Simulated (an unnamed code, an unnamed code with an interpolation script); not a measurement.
# Calculated records

```json
{"subject": "MgCrO4 (Cmcm): quasiparticle bands by Wannier interpolation", "lattice_ang": [[2.7485, -4.184, 0.0], [2.7485, 4.184, 0.0], [0.0, 0.0, 6.147]], "atoms": [["Mg", 0.0, 1.0, 1.0], ["Mg", 0.0, 1.0, 0.5], ["Cr", 0.6425, 0.3575, 0.25], ["Cr", 0.3575, 0.6425, 0.75], ["O", 0.755, 0.245, 0.0398], ["O", 0.245, 0.755, 0.5398], ["O", 0.245, 0.755, 0.9602], ["O", 0.755, 0.245, 0.4602], ["O", 0.2781, 0.2192, 0.25], ["O", 0.7219, 0.7808, 0.75], ["O", 0.2192, 0.2781, 0.75], ["O", 0.7808, 0.7219, 0.25]], "method": "DFT, LDA, plane waves, PAW; PAW set soft_1 (and 3 further levels or steps)", "program": "unnamed code and the unnamed code with an interpolation script 0.2.0", "settings_of_one_run": "cutoff 420 eV, 4×4×2 k-mesh, smearing width 0.02 eV, PAW set soft 1", "cost": "3 runs, 10 min in all on 8 threads of INTEL XEON PLATINUM 8581C at 2.10GHz (Emerald Rapids), shared host (the runs of this entry)", "notes": "Geometry: measured cell, ions relaxed with LDA. Limits: no spin polarisation. At the band edge the lightest electron mass is 2.0 m_e at the start and 2.5 m_e in G0W0; the G0W0 masses rest on corrections from the 4×4×2 mesh alone and are rough. Bands and cutoff are finite, so the gap is not at the basis limit. The miss can reach some tenths of an eV and take either sign; the mesh is an error of its own. Above the frozen window of the model the interpolated levels need not meet the computed ones, even at points of the mesh. The 4×4×2 mesh is coarse for this cell (its supercell is 12 Å along the shortest edge). The RPA ε∞ on it, from the LDA start, is 3.42, 3.56 and 3.91; such meshes misread the long-range screening, most where the gap is narrow. The runs have no spin polarisation. For a closed low-spin shell that is the natural state; where a d or f shell is open it is a constraint, and the gap is then not the crystal’s own.", "results": {"lda_gap": "2.40 eV", "g0w0_gap_over_the_zone": "4.88 eV, indirect", "least_direct_g0w0_gap_in_the_model": "4.92 eV", "gw_settings": "4×4×2 mesh, 589 empty bands, screening to 150 eV, PAW set soft_1 files", "known_limits": "not at the basis limit; no spin polarisation; d states lean on the start; coarse k mesh"}}
```

[Paths, hosts, dates, memory and timing lines, banners, echoed tables and standing remarks are left out of the program output.]

[Logs are printed without paths, hosts, clocks, repeated set-up lines and the standing remarks that a program may print on its own settings, such as how far it seeks lower states.]

[Runs of the session that timed out or met a known fault of the program may be left out.]

[Hosts, paths, dates, database ids (printed as entryN), source tags and the programs' standing remarks are cut or masked in the printed files.]
